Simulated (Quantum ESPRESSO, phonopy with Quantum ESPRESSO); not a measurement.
# BAs (F-43m): a volume series of phonon spectra, part 6 of 8

Aim: how the vibrations of BAs shift with volume, and the expansion that follows.

What experiment has found for this phase:
- volume expansion coefficient 11.55 1e-6/K near room temperature (given in “Basic Physical Properties of Cubic Boron Arsenide (three times its linear coefficient)”, 2019, arxiv:1911.11281)
- volume expansion coefficient 10.8 1e-6/K near room temperature (given in “Thermal expansion coefficients of high thermal conducting BAs and BP materials (three times its linear coefficient)”, 2019, arxiv:1906.04101)

Quantum ESPRESSO 7.5; DFT LDA, scalar-relativistic, plane waves, GBRV ultrasoft pseudopotentials.

So far. Step 5 (Zone-centre response): The Born charges sum to zero within 1.9e-4 e; the rest is removed before use. Acoustic frequencies in this log differ from zero by the error of the sum rule, which ph.x does not impose. Step 6 (Forces on a displaced cell): At this level the gap is 1.14 eV on the k-mesh of the self-consistent run, which can miss the band edges.

## (8) Lattice dynamics at this volume, V/V0 1

This step: DFT LDA, scalar-relativistic, plane waves, GBRV ultrasoft pseudopotentials (phonopy with Quantum ESPRESSO 4.10.0 / 7.5).

Run time: 9.1 min. Hardware: 8 threads of Arm Neoverse V1, shared host.

This step gave:

* point group: -43m
* highest frequency: 740.5 cm⁻¹
* Debye temperature from the second moment: 941 K
* lowest frequency on the path: 0 cm⁻¹
* zero-point energy: 0.1655 eV/cell
* Γ frequencies: 0, 0, 0, 704.5, 704.5, 704.5 cm⁻¹ (negative: imaginary)

Phonopy, LO-TO term from ph.x's tensors. The phonon branches at the labelled points (cm⁻¹):

| point | branch 1 | branch 2 | branch 3 | branch 4 | branch 5 | branch 6 |
| --- | --- | --- | --- | --- | --- | --- |
| Γ | 0 | 0 | 0 | 704 | 704 | 708 |
| halfway | 150 | 150 | 233 | 673 | 673 | 728 |
| X | 189 | 189 | 320 | 632 | 632 | 740 |
| halfway | 189 | 208 | 313 | 633 | 636 | 736 |
| U | 186 | 244 | 291 | 636 | 645 | 727 |
| jump to K | 186 | 244 | 291 | 636 | 645 | 727 |
| halfway | 132 | 171 | 238 | 679 | 685 | 714 |
| Γ | 0 | 0 | 0 | 704 | 704 | 708 |
| halfway | 110 | 110 | 226 | 690 | 690 | 714 |
| L | 138 | 138 | 312 | 677 | 677 | 714 |
| halfway | 174 | 215 | 294 | 652 | 664 | 718 |
| W | 214 | 250 | 275 | 632 | 649 | 722 |
| halfway | 202 | 212 | 305 | 632 | 640 | 732 |
| X | 189 | 189 | 320 | 632 | 632 | 740 |

The phonon branches as a text plot (rows in cm⁻¹):

```
    725 | ***************************    ************************
    694 |*****                  ****************
    663 |     ****         *****                ************
    633 |         **********                           **********
    602 |
    571 |
    540 |
    509 |
    478 |
    447 |
    417 |
    386 |
    355 |
    324 |          *****                         ***          ***
    293 |         *     ***                    **   ****   ***
    262 |       **         *****             **         ***
    231 |     **        *** **  *           *          *   **
    201 |          ********   ** **                  ************
    170 |    *  ***        ***  *          *        ***
    139 |  ** **              *******    **  ********
    108 |    *                   **         *
     77 | ***                      ***  ****
     46 | *                          *  *
     15 |*                            **
         Γ           X  U|K            Γ         L        W     X
```

Harmonic. Thermo, by row:

| T (K) | F_vib (meV/atom) | S (J/mol-atom/K) | C_V (J/mol-atom/K) |
| --- | --- | --- | --- |
| 0 | 82.75 | 0 | 0 |
| 50 | 82.68 | 0.558 | 1.782 |
| 100 | 81.75 | 3.279 | 6.429 |
| 150 | 79.21 | 6.547 | 9.768 |
| 200 | 74.98 | 9.749 | 12.57 |
| 250 | 69.12 | 12.82 | 14.97 |
| 300 | 61.72 | 15.73 | 16.91 |
| 350 | 52.85 | 18.45 | 18.42 |
| 400 | 42.63 | 20.99 | 19.59 |
| 450 | 31.13 | 23.35 | 20.5 |
| 500 | 18.45 | 25.55 | 21.21 |
| 550 | 4.67 | 27.6 | 21.77 |
| 600 | -10.13 | 29.52 | 22.22 |
| 650 | -25.9 | 31.31 | 22.58 |
| 700 | -42.56 | 32.99 | 22.88 |
| 750 | -60.08 | 34.58 | 23.13 |
| 800 | -78.39 | 36.08 | 23.33 |
| 850 | -97.46 | 37.5 | 23.5 |
| 900 | -117.2 | 38.85 | 23.65 |
| 950 | -137.7 | 40.13 | 23.78 |
| 1000 | -158.8 | 41.35 | 23.89 |

The modes has structure finer than the step of the table below, so its rows give means over 25 cm⁻¹, whole bins alone (the curve runs from -10 to 773 cm⁻¹). Peaks (cm⁻¹: height): As 186.9: 0.0235, 285.3: 0.0227, 674.2: 0.00313; B 664.3: 0.0351, 718.5: 0.0462.

Phonopy on the run's constants, 21x21x21 mesh, Gaussian sigma 5.6 cm⁻¹. Table of modes by wavenumber; means over each step; values in 1/cm⁻¹/cell:

| wavenumber (cm⁻¹) | As | B |
| --- | --- | --- |
| 25 | 1.2e-4 | 1.7e-5 |
| 50 | 5.2e-4 | 7.3e-5 |
| 75 | 0.00127 | 1.7e-4 |
| 100 | 0.00274 | 3.5e-4 |
| 125 | 0.00665 | 7.8e-4 |
| 150 | 0.0143 | 0.00151 |
| 175 | 0.0202 | 0.00182 |
| 200 | 0.0171 | 0.00127 |
| 225 | 0.0106 | 6.6e-4 |
| 250 | 0.00872 | 4.6e-4 |
| 275 | 0.0153 | 3.3e-4 |
| 300 | 0.0138 | 1.6e-4 |
| 325 | 0.00113 | 6.8e-6 |
| 350 | 4.0e-7 | 0 |
| 375 | 0 | 0 |
| 400 | 0 | 0 |
| 425 | 0 | 0 |
| 450 | 0 | 0 |
| 475 | 0 | 0 |
| 500 | 0 | 0 |
| 525 | 0 | 0 |
| 550 | 0 | 0 |
| 575 | 0 | 0 |
| 600 | 0 | 1.8e-6 |
| 625 | 4.4e-4 | 0.00704 |
| 650 | 0.00190 | 0.0312 |
| 675 | 0.00275 | 0.0291 |
| 700 | 0.00119 | 0.0131 |
| 725 | 0.00131 | 0.0302 |
| 750 | 3.4e-5 | 0.00179 |

No LO-TO term. Modes at Γ, with each element's share of the kinetic energy:

| mode | frequency (cm⁻¹) | symmetry | B % | As % |
| --- | --- | --- | --- | --- |
| 1 | 0.0 | T2 | 13 | 87 |
| 2 | 0.0 | T2 | 13 | 87 |
| 3 | 0.0 | T2 | 13 | 87 |
| 4 | 704.5 | T2 | 87 | 13 |
| 5 | 704.5 | T2 | 87 | 13 |
| 6 | 704.5 | T2 | 87 | 13 |

Displacements in mode 4 (704.5 cm⁻¹), the largest set to 1:
```
B1   0.00  0.36  1.00
As2  0.00 -0.05 -0.14
```

No mode is imaginary beyond numerical noise along the path.

The time given is that of the 2 pw.x runs on displaced cells behind this step.

The supercell is 8.2 Å across at its narrowest and was not tested against a larger one: only its own wavevectors are exact, and acoustic branches between them, with the entropy at low temperature, can be off.

## (9) Self-consistent run, V/V0 1.015

A tight ground state at this cell gives the energy of this member; its pressure is the stress at this cutoff, which can carry an offset from the finite basis.

This step: DFT LDA, scalar-relativistic, plane waves, GBRV ultrasoft pseudopotentials (Quantum ESPRESSO 7.5).

System of this step: BAs. Symmetry: F-43m, No. 216, cubic system. The conventional cell has a = 4.766 Å, b = 4.766 Å, c = 4.766 Å, α = 90.00°, β = 90.00°, γ = 90.00°. B has 4 As at 2.06 Å nearest. Nearest to As lie 4 B at 2.06 Å. Farther neighbours are not listed.

Contents of scf.in:

```
&CONTROL
  calculation = 'scf'
  prefix      = 'x'
  outdir      = './tmp'
  pseudo_dir  = './pseudo'
  tprnfor     = .true.
  tstress     = .true.
/
&SYSTEM
  ibrav       = 0
  nat         = 2
  ntyp        = 2
  ecutwfc     = 30.0
  ecutrho     = 180.0
  occupations = 'fixed'
  nbnd        = 6
/
&ELECTRONS
  conv_thr         = 1.0d-12
  mixing_beta      = 0.7
  electron_maxstep = 100
/
ATOMIC_SPECIES
 B      10.8100  B.upf
 As     74.9216  As.upf
CELL_PARAMETERS angstrom
     0.000000000    2.383058382    2.383058382
     2.383058382    0.000000000    2.383058382
     2.383058382    2.383058382    0.000000000
ATOMIC_POSITIONS crystal
 B      0.000000000   0.000000000   0.000000000
 As     0.250000000   0.250000000   0.250000000
K_POINTS automatic
 12 12 12 0 0 0
```

The run is started by

```bash
OMP_NUM_THREADS=1 mpirun -n 8 pw.x -nk 8 -in scf.in > scf.out
```

The log of the run:

```text
[banner, memory and clock lines left out]
Program PWSCF v.7.5

     Message from routine setup:
     using ibrav=0 with symmetry is DISCOURAGED, use correct ibrav instead

     G-vector sticks info

     bravais-lattice index     =            0
     lattice parameter (alat)  =       6.3687  a.u.
     unit-cell volume          =     182.6546 (a.u.)^3
     number of atoms/cell      =            2
     number of atomic types    =            2
     number of electrons       =         8.00
[...]
atom    2 type  2   force =    -0.00000000   -0.00000000    0.00000000

     Total force =     0.000000     Total SCF correction =     0.000000

     Computing stress (Cartesian axis) and pressure

          total   stress  (Ry/bohr**3)                   (kbar)     P=      -22.13
[...]
-0.00000000  -0.00015047  -0.00000000           -0.00      -22.13       -0.00
  -0.00000000  -0.00000000  -0.00015047           -0.00       -0.00      -22.13

     XML data file, charge density, pseudopotentials, collected wavefunctions
[key lines of the parts left out:]
!    total energy              =     -46.19066181 Ry
convergence has been achieved in  11 iterations
```

Elapsed: 1.8 s, on 8 MPI ranks.

At this level the gap is 1.12 eV on the k-mesh of the self-consistent run, which can miss the band edges.

## (10) Zone-centre response

In a polar crystal the Born charges and ε∞ give the long-range dipole term that a finite supercell misses. They are those of this k-mesh and were not tested on a denser one; where the gap is small they converge slowly, and the LO modes with them.

Contents of ph.in:

```
phonons
&INPUTPH
  prefix = 'x'
  outdir = './tmp'
  fildyn = 'x.dyn'
  tr2_ph = 1.0d-18
  epsil  = .true.
/
0.000000000 0.000000000 0.000000000
```

scf.in is that of step 9.

The run is started by

```bash
OMP_NUM_THREADS=1 mpirun -n 8 ph.x -nk 8 -in ph.in > ph.out
```

The log of the run:

```text
[banner, memory and clock lines left out]
Program PHONON v.7.5

     ./tmp/x.save/

     IMPORTANT: XC functional enforced from input :
     Exchange-correlation= PZ
                           (   1   1   0   0   0   0   0)
     Any further DFT definition will be discarded
     Please, verify this is what you really want

     G-vector sticks info

     Reading collected, re-writing distributed wavefunctions in ./tmp/

     Number and degeneracy of irreps per q-point
       N         xq(1)         xq(2)         xq(3)   N irreps
[...]
freq (    1) =      -0.283830 [THz] =      -9.467539 [cm-1]
     freq (    2) =      -0.283830 [THz] =      -9.467539 [cm-1]
     freq (    3) =      -0.283830 [THz] =      -9.467539 [cm-1]
     freq (    4) =      20.783741 [THz] =     693.270975 [cm-1]
     freq (    5) =      20.783741 [THz] =     693.270975 [cm-1]
     freq (    6) =      20.783741 [THz] =     693.270975 [cm-1]
 **************************************************************************

     Mode symmetry, T_d (-43m)  point group:

     freq (   1-   3) =         -9.5  [cm-1]   --> T_2  G_15 P_4   I+R
     freq (   4-   6) =        693.3  [cm-1]   --> T_2  G_15 P_4   I+R
```

It took 15 s on 8 MPI ranks; 1.9 min of CPU time.

The Born charges sum to zero within 1.8e-4 e; the rest is removed before use. Acoustic frequencies in this log differ from zero by the error of the sum rule, which ph.x does not impose.

## (11) Forces on a displaced cell

One atom (for the harmonic constants) or a pair of atoms (for the cubic ones) is moved by a few hundredths of an ångström; the forces on all atoms give a column of force constants. The threshold is tight because the forces are small.

System of this step: BAs. The cell holds 54 atoms: 27 B and 27 As. Its edges and angles: a = 10.110 Å, b = 10.110 Å, c = 10.110 Å, α = 60.0°, β = 60.0°, γ = 60.0°. It derives from BAs, repeated 3×3×3.

Contents of disp-00001.in:

```
&CONTROL
  calculation = 'scf'
  prefix      = 'x'
  outdir      = './tmp'
  pseudo_dir  = './pseudo'
  tprnfor     = .true.
  disk_io     = 'none'
/
&SYSTEM
  ibrav       = 0
  nat         = 54
  ntyp        = 2
  ecutwfc     = 30.0
  ecutrho     = 180.0
  occupations = 'fixed'
  nbnd        = 110
/
&ELECTRONS
  conv_thr         = 1.0d-11
  mixing_beta      = 0.7
  electron_maxstep = 100
/
ATOMIC_SPECIES
 B      10.8100  B.upf
 As     74.9216  As.upf
CELL_PARAMETERS angstrom
     0.000000000    7.149175146    7.149175146
     7.149175146    0.000000000    7.149175146
     7.149175146    7.149175146    0.000000000
ATOMIC_POSITIONS crystal
 B      0.001978149   0.000000000   0.000000000
 B      0.333333333   0.000000000   0.000000000
 B      0.666666667   0.000000000   0.000000000
 B      0.000000000   0.333333333   0.000000000
 B      0.333333333   0.333333333   0.000000000
 B      0.666666667   0.333333333   0.000000000
 B      0.000000000   0.666666667   0.000000000
 B      0.333333333   0.666666667   0.000000000
 B      0.666666667   0.666666667   0.000000000
 B      0.000000000   0.000000000   0.333333333
 B      0.333333333   0.000000000   0.333333333
 B      0.666666667   0.000000000   0.333333333
 B      0.000000000   0.333333333   0.333333333
 B      0.333333333   0.333333333   0.333333333
 B      0.666666667   0.333333333   0.333333333
 B      0.000000000   0.666666667   0.333333333
 B      0.333333333   0.666666667   0.333333333
 B      0.666666667   0.666666667   0.333333333
 B      0.000000000   0.000000000   0.666666667
 B      0.333333333   0.000000000   0.666666667
 B      0.666666667   0.000000000   0.666666667
 B      0.000000000   0.333333333   0.666666667
 B      0.333333333   0.333333333   0.666666667
 B      0.666666667   0.333333333   0.666666667
 B      0.000000000   0.666666667   0.666666667
 B      0.333333333   0.666666667   0.666666667
 B      0.666666667   0.666666667   0.666666667
 As     0.083333333   0.083333333   0.083333333
 As     0.416666667   0.083333333   0.083333333
 As     0.750000000   0.083333333   0.083333333
 As     0.083333333   0.416666667   0.083333333
 As     0.416666667   0.416666667   0.083333333
 As     0.750000000   0.416666667   0.083333333
 As     0.083333333   0.750000000   0.083333333
 As     0.416666667   0.750000000   0.083333333
 As     0.750000000   0.750000000   0.083333333
 As     0.083333333   0.083333333   0.416666667
 As     0.416666667   0.083333333   0.416666667
 As     0.750000000   0.083333333   0.416666667
 As     0.083333333   0.416666667   0.416666667
 As     0.416666667   0.416666667   0.416666667
 As     0.750000000   0.416666667   0.416666667
 As     0.083333333   0.750000000   0.416666667
 As     0.416666667   0.750000000   0.416666667
 As     0.750000000   0.750000000   0.416666667
 As     0.083333333   0.083333333   0.750000000
 As     0.416666667   0.083333333   0.750000000
 As     0.750000000   0.083333333   0.750000000
 As     0.083333333   0.416666667   0.750000000
 As     0.416666667   0.416666667   0.750000000
 As     0.750000000   0.416666667   0.750000000
 As     0.083333333   0.750000000   0.750000000
 As     0.416666667   0.750000000   0.750000000
 As     0.750000000   0.750000000   0.750000000
K_POINTS automatic
 3 3 3 0 0 0
```

The run is started by

```bash
OMP_NUM_THREADS=1 mpirun -n 4 pw.x -nk 4 -in disp-00001.in > disp-00001.out
```

The log of the run:

```text
[banner, memory and clock lines left out]
Program PWSCF v.7.5

     Message from routine setup:
     using ibrav=0 with symmetry is DISCOURAGED, use correct ibrav instead

     G-vector sticks info

     bravais-lattice index     =            0
     lattice parameter (alat)  =      19.1060  a.u.
     unit-cell volume          =    4931.6745 (a.u.)^3
     number of atoms/cell      =           54
     number of atomic types    =            2
     number of electrons       =       216.00
[...]
atom    1 type  1   force =    -0.00035209   -0.00925681   -0.00925681
     atom    2 type  1   force =     0.00021990    0.00030591    0.00030591
     atom    3 type  1   force =    -0.00021603    0.00029176    0.00029176
[...]
atom   53 type  2   force =     0.00008007   -0.00001220   -0.00001220
     atom   54 type  2   force =     0.00000008   -0.00002386   -0.00002386

     Total force =     0.015441     Total SCF correction =     0.000001
     Message from routine punch:
     Nothing written, as per user request (disk_io='none')
[key lines of the parts left out:]
!    total energy              =   -1247.14536236 Ry
convergence has been achieved in  17 iterations
```

Wall time 9.3 min (4 MPI ranks).

## (12) Lattice dynamics at this volume, V/V0 1.015

This step: DFT LDA, scalar-relativistic, plane waves, GBRV ultrasoft pseudopotentials (phonopy with Quantum ESPRESSO 4.10.0 / 7.5).

Elapsed: 9.4 min, on 8 threads.

Phonopy, LO-TO term from ph.x's tensors. The phonon branches at the labelled points (cm⁻¹):

| point | branch 1 | branch 2 | branch 3 | branch 4 | branch 5 | branch 6 |
| --- | --- | --- | --- | --- | --- | --- |
| Γ | 0 | 0 | 0 | 694 | 694 | 697 |
| halfway | 149 | 149 | 230 | 661 | 661 | 717 |
| X | 189 | 189 | 316 | 618 | 618 | 728 |
| halfway | 188 | 207 | 308 | 619 | 622 | 724 |
| U | 186 | 242 | 287 | 623 | 632 | 714 |
| jump to K | 186 | 242 | 287 | 623 | 632 | 714 |
| halfway | 132 | 170 | 234 | 668 | 673 | 702 |
| Γ | 0 | 0 | 0 | 694 | 694 | 697 |
| halfway | 110 | 110 | 222 | 679 | 679 | 702 |
| L | 138 | 138 | 306 | 665 | 665 | 701 |
| halfway | 173 | 213 | 289 | 639 | 652 | 704 |
| W | 212 | 248 | 270 | 617 | 637 | 708 |
| halfway | 201 | 211 | 301 | 618 | 626 | 719 |
| X | 189 | 189 | 316 | 618 | 618 | 728 |

The phonon branches as a text plot (rows in cm⁻¹):

```
    713 | ****************************   ************************
    683 |*****                  ****************
    652 |     ****         ******               **********
    622 |         **********                           **********
    592 |
    561 |
    531 |
    501 |
    470 |
    440 |
    410 |
    379 |
    349 |
    319 |          ******                        ***          ***
    288 |         *      **                    **   *****  ***
    258 |       **         *****             **         ****
    228 |     **        *** **  *           *         **    *
    197 |    *     ********   ** **                  * **********
    167 |       ***        ******          *        ***
    137 |  ** **                *****    **  ********
    106 |    *                   ****       *
     76 | ***                      ***  ****
     46 | *                          *  *
     15 |*                            **
         Γ           X  U|K            Γ         L        W     X
```

No mode is imaginary beyond numerical noise along the path. The highest zone-centre mode (no LO–TO term) moved by -1.5 % for a volume change of +1.5 %.

The time given is that of the 2 pw.x runs on displaced cells behind this step.

## (13) Self-consistent run, V/V0 0.985

A tight ground state at this cell gives the energy of this member; its pressure is the stress at this cutoff, which can carry an offset from the finite basis.

This step: DFT LDA, scalar-relativistic, plane waves, GBRV ultrasoft pseudopotentials (Quantum ESPRESSO 7.5).

System of this step: BAs. The structure is cubic, space group F-43m (No. 216). The conventional cell has a = 4.719 Å, b = 4.719 Å, c = 4.719 Å, α = 90.00°, β = 90.00°, γ = 90.00°. Nearest to B lie 4 As at 2.04 Å. Nearest to As lie 4 B at 2.04 Å. Farther neighbours are not listed.

Changes to scf.in since step 10:

```diff
@@ -26,5 +26,5 @@
 CELL_PARAMETERS angstrom
-     0.000000000    2.383058382    2.383058382
-     2.383058382    0.000000000    2.383058382
-     2.383058382    2.383058382    0.000000000
+     0.000000000    2.359344785    2.359344785
+     2.359344785    0.000000000    2.359344785
+     2.359344785    2.359344785    0.000000000
 ATOMIC_POSITIONS crystal
```

The run is started by

```bash
OMP_NUM_THREADS=1 mpirun -n 8 pw.x -nk 8 -in scf.in > scf.out
```

The log of the run:

```text
[banner, memory and clock lines left out]
Program PWSCF v.7.5

     Message from routine setup:
     using ibrav=0 with symmetry is DISCOURAGED, use correct ibrav instead

     G-vector sticks info

     bravais-lattice index     =            0
     lattice parameter (alat)  =       6.3053  a.u.
     unit-cell volume          =     177.2560 (a.u.)^3
     number of atoms/cell      =            2
     number of atomic types    =            2
     number of electrons       =         8.00
[...]
atom    2 type  2   force =    -0.00000000    0.00000000   -0.00000000

     Total force =     0.000000     Total SCF correction =     0.000000

     Computing stress (Cartesian axis) and pressure

          total   stress  (Ry/bohr**3)                   (kbar)     P=       22.50
[...]
0.00000000   0.00015293   0.00000000            0.00       22.50        0.00
   0.00000000   0.00000000   0.00015293            0.00        0.00       22.50

     XML data file, charge density, pseudopotentials, collected wavefunctions
[key lines of the parts left out:]
!    total energy              =     -46.19041662 Ry
convergence has been achieved in  11 iterations
```

Elapsed: 1.8 s, on 8 MPI ranks; 13 s of CPU time.

The run ends at a pressure of 2.25 GPa.

## (14) Zone-centre response

In a polar crystal the Born charges and ε∞ give the long-range dipole term that a finite supercell misses. They are those of this k-mesh and were not tested on a denser one; where the gap is small they converge slowly, and the LO modes with them.

ph.in is that of step 10.

scf.in is that of step 13.

The run is started by

```bash
OMP_NUM_THREADS=1 mpirun -n 8 ph.x -nk 8 -in ph.in > ph.out
```

The log of the run:

```text
[banner, memory and clock lines left out]
Program PHONON v.7.5

     ./tmp/x.save/

     IMPORTANT: XC functional enforced from input :
     Exchange-correlation= PZ
                           (   1   1   0   0   0   0   0)
     Any further DFT definition will be discarded
     Please, verify this is what you really want

     G-vector sticks info

     Reading collected, re-writing distributed wavefunctions in ./tmp/

     Number and degeneracy of irreps per q-point
       N         xq(1)         xq(2)         xq(3)   N irreps
[...]
freq (    1) =      -0.297521 [THz] =      -9.924220 [cm-1]
     freq (    2) =      -0.297521 [THz] =      -9.924220 [cm-1]
     freq (    3) =      -0.297521 [THz] =      -9.924220 [cm-1]
     freq (    4) =      21.437221 [THz] =     715.068726 [cm-1]
     freq (    5) =      21.437221 [THz] =     715.068726 [cm-1]
     freq (    6) =      21.437221 [THz] =     715.068726 [cm-1]
 **************************************************************************

     Mode symmetry, T_d (-43m)  point group:

     freq (   1-   3) =         -9.9  [cm-1]   --> T_2  G_15 P_4   I+R
     freq (   4-   6) =        715.1  [cm-1]   --> T_2  G_15 P_4   I+R
```

Run time: 15 s. Hardware: 8 MPI ranks.

ε∞:

```
9.64 0.00 0.00
0.00 9.64 0.00
0.00 0.00 9.64
```

The Born charges sum to zero within 4.4e-4 e; the rest is removed before use. Acoustic frequencies in this log differ from zero by the error of the sum rule, which ph.x does not impose.

(Part 6 of 8 ends here.)

[Logs are printed without paths, hosts, clocks, repeated set-up lines and the standing remarks that a program may print on its own settings, such as how far it seeks lower states.]

[Hosts, paths, dates, database ids (printed as entryN), source tags and the programs' standing remarks are cut or masked in the printed files.]

[A step with changed settings may run another functional than the one named; its input shows which.]

[Of the runs on displaced cells, only some may be shown.]
